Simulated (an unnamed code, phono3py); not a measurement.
## Phonon transport in PbS (Galena, Fm-3m)

How well does the lattice of PbS (Galena) conduct heat?

Measurements to reproduce:
- thermal conductivity 2.9 W/m/K near room temperature (given in “Combining the AFLOW GIBBS and Elastic Libraries to efficiently and robustly screen thermo-mechanical properties of solids”, 2017, arXiv:1611.05714)
- thermal conductivity 2.9 W/m/K near room temperature (given in “Predicting the lattice thermal conductivity of solids by solving the Boltzmann transport equation: AFLOW - AAPL an automated, accurate and efficient framework”, 2017, arXiv:1611.05481)

Method: DFT LDA, scalar-relativistic, plane waves, PAW, in the unnamed code.

The database entry behind the starting cell differs from later determinations by our own check (about 0.1 % short), so it need not match the best structure at ambient conditions.

### 1. The structure

The structure is cubic, space group Fm-3m (No. 225). Conventional cell: a = 5.931 Å, b = 5.931 Å, c = 5.931 Å, α = 90.00°, β = 90.00°, γ = 90.00°. Nearest to Pb lie 6 S at 2.97 Å. Nearest to S lie 6 Pb at 2.97 Å. Farther neighbours and most contacts between anions are not listed.

### 2. A first coarse run

A cheap single point shows whether the cell is a metal or an insulator and how far it is from rest; that sets the k-mesh and the occupations of what follows.

input.yaml reads:

```yaml
crystal:
  lattice:
    - [0.0, 2.96575, 2.96575]
    - [2.96575, 0.0, 2.96575]
    - [2.96575, 2.96575, 0.0]
  atoms:
    - { symbol: Pb, position: [0.0, 0.0, 0.0] }
    - { symbol: S, position: [0.5, 0.5, 0.5] }
kpoints:
  mp_grid: { grid: [6, 6, 6] }
hamiltonian:
  xc: lda
scf:
  occupations: { method: gaussian, width: 0.1 }
output:
  forces: true
  stress: true
  eigenvalues: true
```

Command:

```console
> dft run input.yaml --threads 4 --pin off --max-ram 16384MiB --backend cpu --events-out ev --progress --plain --runs-dir out
```

Numbers of over 12 decimals in the logs are rounded to 6 here.

The log of the run:

```text
Engine: dft, aarch64-unknown-linux-gnu
Pseudopotentials: kind: paw
Pseudopotential: Pb, paw, valence charge 14, recommended cutoff 420 eV (normal), Pb.paw
Pseudopotential: S, paw, valence charge 6, recommended cutoff 420 eV (normal), S.paw
Functional definition: SPW92
  exchange = slater_x
  correlation = pw_c
Crystal: 2 atoms, lattice volume = 52.172 Å³
Basis set: ecut = 420 eV, 965 PW (Γ)
Bands: 14, of which v1, the nominal top of the filled ones, is band 10 counted from 1 (9 counted from 0)
Symmetry: 48 space group operations
Space group: Fm-3m (ITA 225), of the structure as read, at distance tolerance 3.7e-5 Å
k-points: 16 of 216
Non-local potential: Pb, projectors of the file, l = 0: 2, l = 1: 2, l = 2: 2, l = 3: 2
Non-local potential: S, projectors of the file, l = 0: 2, l = 1: 2, l = 2: 2
PAW form: soft (Blöchl's): semilocal exchange-correlation on the pseudo side does not see the compensation charge
PAW frozen core: Pb, regenerated for the run's functional, and the local potential with it (the file was generated under x = pbe(κ = 0.804, μ = 0.219515), c = pbe(β = 0.066725))
PAW frozen core: S, regenerated for the run's functional, and the local potential with it (the file was generated under x = pbe(κ = 0.804, μ = 0.219515), c = pbe(β = 0.066725))
PAW one-centre angular grid: Pb, 590 points (default); XC on 64 Gauss nodes
PAW one-centre angular grid: S, 110 points (default); XC on 64 Gauss nodes
Initial density: superposition of atomic densities (neutral atoms: chi_scale 0, normalization atom), corrected by the library's trained network
Initial wavefunctions: pseudopotential atomic-orbital guess
Functional: x = slater, c = lda
SCF iter   1: F=—  HF=-12472.947457 eV  |F-HF|=—  |Δ(HF+E_count)|=         —  Δρ=5.73e-3  dr2=2.44e-2  ethr=1.77e-3  ⟨swp⟩=5.5  Hψ=1252  notcnv=0
preconditioner: auto → none  [insulator: Δε(μ)=0.166 eV  Ē_g=15.294 eV  σ=0.100 eV  W_gap=0.76  n_scr=14 (ndim 8)  ℏωp=23.0 eV  f_vac=0.000  D(μ)=0.21/eV (n_scr^D=0)  ε∞_Penn≈3.3]
SCF iter   2: F=—  HF=-12472.939953 eV  |F-HF|=—  |Δ(HF+E_count)|=   7.50e-3  Δρ=2.62e-3  dr2=5.64e-3  ethr=1.22e-4  ⟨swp⟩=1.0  Hψ=352  notcnv=0
SCF iter   3: F=—  HF=-12472.938295 eV  |F-HF|=—  |Δ(HF+E_count)|=   1.66e-3  Δρ=2.90e-4  dr2=5.23e-5  ethr=2.82e-5  ⟨swp⟩=1.8  Hψ=244  notcnv=0
SCF iter   4: F=—  HF=-12472.938282 eV  |F-HF|=—  |Δ(HF+E_count)|=   1.23e-5  Δρ=5.33e-5  dr2=9.94e-7  ethr=2.62e-7  ⟨swp⟩=2.7  Hψ=369  notcnv=0
SCF iter   5: F=—  HF=-12472.938282 eV  |F-HF|=—  |Δ(HF+E_count)|=   1.89e-7  Δρ=1.69e-5  dr2=1.47e-7  ethr=4.97e-9  ⟨swp⟩=2.0  Hψ=384  notcnv=0
SCF iter   6: F=-12472.938282 eV  HF=-12472.938282 eV  |F-HF|=6.04e-10  |Δ(HF+E_count)|=   4.25e-8  Δρ=2.36e-6  dr2=1.94e-9  ethr=5.00e-10  ⟨swp⟩=5.7  Hψ=1142  notcnv=0
SCF 1 converged in 6 iterations: F = -12472.938282 eV  dr2 = 1.94e-9
  greatest PAW one-centre occupation: 0.982 electrons in one spin orbital (limit 2), on the Pb atom at site 0 (counted from 0), in its partial waves of l = 2
SCF converged after 6 iterations
Free energy (F): -12472.938282 eV
Harris-Foulkes:  -12472.938282 eV  (|F-HF|=6.04e-10)
Internal energy: -12472.937741 eV  (E = F + TS)
E sigma→0 (E₀):  -12472.938011 eV
Entropy (-TS):   -0.000541 eV (-0.271 meV/atom)
Fermi energy:    8.227874 eV
--- Per-component energies (eV) ---
  E_band       = -60.766870
  E_kinetic    = 393.909033
  E_local      = -1226.223858  (includes V_loc(G=0)·N_el)
  E_nonlocal   = 383.619440
  E_hartree    = 473.731080
  E_xc         = -315.713233
  E_vxc        = -221.505260  (∫ρ·V_xc dr)
  E_paw        = -10668.979333  (= ΣΔE_a)
  E_vpaw       = -338.029352  (= ΣTr[D̂ρ^β])
  E_aug_tail   = 0.000049  (compensation charges beyond the density's cutoff)
  E_ewald      = -1513.356403
  E_core_change = 0.075484  (= ΣΔE_core)
  E_smearing   = -0.000541  (= −TS)
  E_closure    = -0.000000  (closes the sum)
  Σ components = -12472.938282   (vs F -12472.938282, Δ=0.00e0)
--- Forces (eV/Å), atoms counted from 1 ---
  atom   1  Pb    -0.00000000     0.00000000    -0.00000000
  atom   2  S      0.00000000    -0.00000000     0.00000000
  max |Σ_I F_I| component: 4.11e-30 eV/Å
--- Stress (GPa, compression-positive) ---
       -2.638329       0.000000      -0.000000
        0.000000      -2.638329       0.000000
       -0.000000       0.000000      -2.638329
  P = ⅓ Tr σ = -2.6383 GPa (-26.383 kbar)
--- Band table (eV; the first three rows and the last of 16) ---
  k-point 0: bands = [... 6 lower, 2.0020, 5.9783, 5.9783, 5.9783, 13.2015, 13.2015, 13.2015, 14.7629]
  k-point 1: bands = [... 6 lower, 1.2630, 6.0540, 6.0540, 6.5051, 11.4113, 12.0228, 12.0228, 14.6688]
  k-point 2: bands = [... 6 lower, -0.0860, 6.2513, 6.2513, 7.3594, 9.4803, 10.5656, 10.5656, 15.3477]
  k-point 15: bands = [... 6 lower, 0.2198, 3.2591, 4.1357, 6.3228, 11.1752, 12.2815, 13.1272, 14.8779]
```

Elapsed: 0.42 s, on 4 threads of Arm Neoverse V1, shared host; peak memory 0.29 GiB; 1.1 s of CPU time.

In the SCF lines HF is the Harris–Foulkes energy and dr2 the Hartree energy of the density residual, in eV; the loop may stop once dr2 is under the threshold and the program's other checks hold. Hψ counts applications of the Hamiltonian.

Numbers from this step:

| Item | Value |
| --- | --- |
| pressure | -2.638 GPa |
| volume per atom | 26.09 Å³ |
| gap on the k-mesh | 0.2324 eV |

The start is under -2.6 GPa at this level and looks like an insulator or semiconductor on this mesh.

### 3. Relaxation

The vibrations must be taken about the equilibrium of this functional, not about the starting cell, so the structure is relaxed.

input.yaml, the sections that differ from step 2:

```yaml
kpoints:
  mp_grid: { grid: [10, 10, 10] }
scf:
  occupations: { method: gaussian, width: 0.01 }
relax:
  adjacent_minimum: "off"
  f_tol: 0.005
  max_steps: 80
  cell: { stress_tol: 0.05 }
# crystal, hamiltonian, output: as in step 2
```

The log of the run:

```text
[...]
Crystal: 2 atoms, lattice volume = 52.172 Å³
Basis set: ecut = 420 eV, 965 PW (Γ)
Bands: 14, of which v1, the nominal top of the filled ones, is band 10 counted from 1 (9 counted from 0)
Symmetry: 48 space group operations
[...]
k-points: 47 of 1000
[...]
SCF iter   1: F=—  HF=-12472.943873 eV  |F-HF|=—  |Δ(HF+E_count)|=         —  Δρ=5.54e-3  dr2=2.19e-2  ethr=1.77e-3  ⟨swp⟩=6.4  Hψ=4006  notcnv=0
[...]
SCF iter   6: F=-12472.935493 eV  HF=-12472.935493 eV  |F-HF|=1.70e-9  |Δ(HF+E_count)|=   6.86e-8  Δρ=3.00e-6  dr2=4.02e-9  ethr=5.00e-10  ⟨swp⟩=5.1  Hψ=3025  notcnv=0
SCF 1 converged in 6 iterations: F = -12472.935493 eV  dr2 = 4.02e-9
[...]
relax step   1: F+E_penalty+E_count = -12472.93549306 eV  Δ(F+E_penalty+E_count) = +0.000e0 eV  max|allowed force component| = 4.536e-30 eV/Å  Δτ_max = 0.0000 Å  P = -2.580 GPa  Ω = 52.172 Å³  (6 SCF iters, dr2 threshold 1.00e-7 eV, accepted)
Crystal: 2 atoms, lattice volume = 48.565 Å³
Basis set: ecut = 420 eV, 941 PW (Γ)
[...]
iter 1 solved again at ethr=8.91e-6 eV; its pass at ethr=3.10e-3 eV (dr2=1.78e-3 eV) is discarded
[...]
SCF iter   6: F=-12472.946631 eV  HF=-12472.946631 eV  |F-HF|=2.00e-11  |Δ(HF+E_count)|=  1.49e-10  Δρ=2.96e-7  dr2=3.37e-11  ethr=3.39e-11  ⟨swp⟩=1.3  Hψ=2038  notcnv=0
SCF 2 converged in 6 iterations: F = -12472.946631 eV  dr2 = 3.37e-11
relax step   2: F+E_penalty+E_count = -12472.94663142 eV  Δ(F+E_penalty+E_count) = -1.114e-2 eV  max|allowed force component| = 3.616e-30 eV/Å  Δτ_max = 0.0000 Å  P = +1.835 GPa  Ω = 48.565 Å³  energy of the carried Pulay correction = +3.751e-4 eV  (6 SCF iters, dr2 threshold 2.00e-7 eV, accepted)
Crystal: 2 atoms, lattice volume = 50.002 Å³
[...]
SCF iter   6: F=-12472.954280 eV  HF=-12472.954280 eV  |F-HF|=1.64e-11  |Δ(HF+E_count)|=  1.42e-10  Δρ=2.73e-7  dr2=2.65e-11  ethr=5.90e-12  ⟨swp⟩=1.2  Hψ=2022  notcnv=0
SCF 3 converged in 6 iterations: F = -12472.954280 eV  dr2 = 2.65e-11
relax step   3: F+E_penalty+E_count = -12472.95427993 eV  Δ(F+E_penalty+E_count) = -7.649e-3 eV  max|allowed force component| = 2.679e-30 eV/Å  Δτ_max = 0.0000 Å  P = -0.065 GPa  Ω = 50.002 Å³  energy of the carried Pulay correction = +2.225e-4 eV  (6 SCF iters, dr2 threshold 2.00e-7 eV, accepted)
[...]
relax step   4: F+E_penalty+E_count = -12472.95429532 eV  Δ(F+E_penalty+E_count) = -1.539e-5 eV  max|allowed force component| = 2.136e-30 eV/Å  Δτ_max = 0.0000 Å  P = +0.001 GPa  Ω = 49.951 Å³  energy of the carried Pulay correction = +2.278e-4 eV  (6 SCF iters, dr2 threshold 1.05e-8 eV, accepted)
[...]
SCF iter   8: F=-12472.954080 eV  HF=-12472.954080 eV  |F-HF|=1.82e-12  |Δ(HF+E_count)|=    0.00e0  Δρ=3.44e-10  dr2=5.97e-17  ethr=1.00e-12  ⟨swp⟩=2.6  Hψ=1780  notcnv=0
SCF 5 converged in 8 iterations: F = -12472.954080 eV  dr2 = 5.97e-17
relax step   5: F+E_penalty+E_count = -12472.95408019 eV  Δ(F+E_penalty+E_count) = +2.151e-4 eV  max|allowed force component| = 1.578e-30 eV/Å  Δτ_max = 0.0000 Å  P = -0.001 GPa  Ω = 49.951 Å³  stress off target by 1.44e-3 GPa  SCF on the basis re-selected at this cell (its energy is not comparable with the rows above)  (8 SCF iters)
basis re-selected at this cell: Δ(F+E_penalty+E_count) = +2.151e-4 eV, ΔP = -0.002 GPa vs the last step (what re-selecting the basis moved, of the pressure what is left beyond the Pulay correction that the steps carried, after the strain that the cell walked since its last selection, with what the two solves' SCF thresholds leave and, on support functions, any second-order correction that the steps lacked; it is no m [...]
SCF converged after 8 iterations
Free energy (F): -12472.954080 eV
[...]
Internal energy: -12472.954080 eV  (E = F + TS)
E sigma→0 (E₀):  -12472.954080 eV
Fermi energy:    8.902246 eV
[...]
--- Stress (GPa, compression-positive) ---
       -0.001435      -0.000000      -0.000000
       -0.000000      -0.001435       0.000000
       -0.000000       0.000000      -0.001435
  P = ⅓ Tr σ = -0.0014 GPa (-0.014 kbar)
--- Band table (eV; the first three rows and the last of 47) ---
  k-point 0: bands = [... 6 lower, 2.7884, 6.4656, 6.4656, 6.4656, 14.0323, 14.0323, 14.0323, 15.3543]
  k-point 1: bands = [... 6 lower, 2.4399, 6.4957, 6.4957, 6.7303, 13.0765, 13.4331, 13.4331, 15.3374]
  k-point 2: bands = [... 6 lower, 1.6377, 6.5838, 6.5838, 7.2874, 11.6730, 12.3958, 12.3958, 15.3444]
  k-point 46: bands = [... 6 lower, 0.6568, 3.7601, 4.3274, 7.3676, 11.2995, 13.0930, 13.7097, 16.1564]
--- Relaxed structure (4 steps of the walk, 4 accepted, 1 SCFs on fresh bases) ---
  F+E_penalty+E_count = -12472.95408019 eV   max|allowed force component| = 1.578e-30 eV/Å   (the final SCF, on the basis selected at the relaxed cell)
  cell:  # Å, volume = 49.9511 Å³
    - [0, 2.923065, 2.923065]
    - [2.923065, 0, 2.923065]
    - [2.923065, 2.923065, 0]
  atoms:
    - { symbol: Pb, position: [0, 0, 0] }
    - { symbol: S, position: [0.5, 0.5, 0.5] }
```

It took 3.2 s on 4 threads; peak memory 0.35 GiB; 11 s of CPU time.

The steps of the relaxation:

| step | energy less that of the first step (eV) | largest force component (eV/Å) | pressure (GPa) | volume (Å³) |
| --- | --- | --- | --- | --- |
| 1 | 0.0000 | 0.0000 | -2.58 | 52.17 |
| 2 | -0.0111 | 0.0000 | 1.83 | 48.57 |
| 3 | -0.0188 | 0.0000 | -0.06 | 50.00 |
| 4 | -0.0188 | 0.0000 | 0.00 | 49.95 |
| 5* | -0.0186 | 0.0000 | 0.00 | 49.95 |

Relaxation steps marked * repeat the geometry before them on a plane-wave basis chosen anew for their cell, so energy and pressure can jump there.

The run keeps the 48 symmetry operations that it works with, so distortions that break them were not tested.

| conventional cell, symmetrised | before | after | change |
| --- | --- | --- | --- |
| a (Å) | 5.931 | 5.846 | -1.4 % |
| b (Å) | 5.931 | 5.846 | -1.4 % |
| c (Å) | 5.931 | 5.846 | -1.4 % |
| volume (Å³/atom) | 26.09 | 24.98 | -4.3 % |

The relaxed structure:

```xyz
2
Lattice="0.0000 2.9231 2.9231 2.9231 0.0000 2.9231 2.9231 2.9231 0.0000" Properties=species:S:1:pos:R:3 pbc="T T T"
Pb    0.0000    0.0000    0.0000
S     2.9231    2.9231    2.9231
```

Numbers from this step:

* pressure: -0.001435 GPa
* volume per atom: 24.98 Å³
* gap on the k-mesh: 0.06444 eV

The relaxation ends with a pressure of 0.00 GPa.

### 4. Tight relaxation

The thresholds are tightened for a last relaxation ahead of the phonons, and where mesh or smearing change with them the cell follows.

input.yaml, the sections that differ from step 3:

```yaml
crystal:
  lattice:
    - [0.0, 2.9230646803, 2.9230646803]
    - [2.9230646803, 0.0, 2.9230646803]
    - [2.9230646803, 2.9230646803, 0.0]
  atoms:
    - { symbol: Pb, position: [0.0, 0.0, 0.0] }
    - { symbol: S, position: [0.5, 0.5, 0.5] }
kpoints:
  mp_grid: { grid: [12, 12, 12] }
relax:
  adjacent_minimum: "off"
  f_tol: 0.001
  max_steps: 60
  cell: { stress_tol: 0.01 }
# hamiltonian, scf, output: as in step 3
```

The log of the run:

```text
[...]
Crystal: 2 atoms, lattice volume = 49.951 Å³
Basis set: ecut = 420 eV, 941 PW (Γ)
Bands: 14, of which v1, the nominal top of the filled ones, is band 10 counted from 1 (9 counted from 0)
Symmetry: 48 space group operations
[...]
k-points: 72 of 1728
[...]
k-point 71: bands = [... 6 lower, 0.5922, 4.0333, 4.0333, 7.7394, 10.8570, 13.3989, 13.3989, 16.9500]
--- Relaxed structure (1 steps of the walk, 1 accepted, 1 SCFs on fresh bases) ---
[...]
cell:  # Å, volume = 49.9511 Å³
    - [0.0, 2.9230646803, 2.9230646803]
    - [2.9230646803, 0.0, 2.9230646803]
    - [2.9230646803, 2.9230646803, 0.0]
  atoms:
    - { symbol: Pb, position: [0.0, 0.0, 0.0] }
    - { symbol: S, position: [0.500000, 0.500000, 0.500000] }
[key lines of the parts left out:]
SCF converged after 8 iterations
Free energy (F): -12472.953931 eV
Fermi energy:    8.902335 eV
P = ⅓ Tr σ = -0.0001 GPa (-0.001 kbar)
```

It took 2 s on 4 threads; peak memory 0.37 GiB; 7 s of CPU time.

Little changed from the start: no atom moved by 0.005 Å and no cell edge by 0.1 %.

Numbers from this step:

- pressure: -7.66e-5 GPa
- gap on the k-mesh: 0.06431 eV

The residual pressure is -7.7e-5 GPa, small enough for phonons.

### 5. A faulty attempt

This input was changed on purpose, to see how the program answers.

input.yaml, the sections that differ from step 4:

```yaml
kpoints:
  mp_grid: { grid: [8, 8, 8] }
scf:
  occupations: { method: gaussian, width: 0.01 }
  max_iter: 80
output:
  eigenvalues: true
phonons:
  supercell: [2, 2, 2]
  dielectric: false
  lattice_thermal_conductivity:
    qmesh: [9, 9, 9]
    temperatures: [300]
    isotope_mass_variance:
      - { species: Pb, variance: 1.944e-05 }
      - { species: S, variance: 0.0001651 }
# crystal, hamiltonian: as in step 4
# relax: removed
```

The log of the run:

```text
Error: invalid value for `phonons.lattice_thermal_conductivity`: set without third_order — the Boltzmann solve scatters phonons through the third-order force constants, which that block's batch computes; add phonons.third_order (supercell and pair_cutoff), or remove lattice_thermal_conductivity
```

Elapsed: 0.02 s, on 4 threads; peak memory 0.031 GiB.

The input was rejected at the start.

The program's message: “Error: invalid value for `phonons.lattice_thermal_conductivity`: set without third_order — the Boltzmann solve scatters phonons through the third-order force constants, which that block's batch comput …”

The fault put into the input: a conductivity without third-order constants.

[end of part 1 of 2]

[Logs are printed without paths, hosts, clocks, repeated set-up lines and the standing remarks that a program may print on its own settings, such as how far it seeks lower states.]

[Hosts, paths, dates, database ids (printed as entryN), source tags and the programs' standing remarks are cut or masked in the printed files.]

[A step with changed settings may run another functional than the one named; its input shows which.]
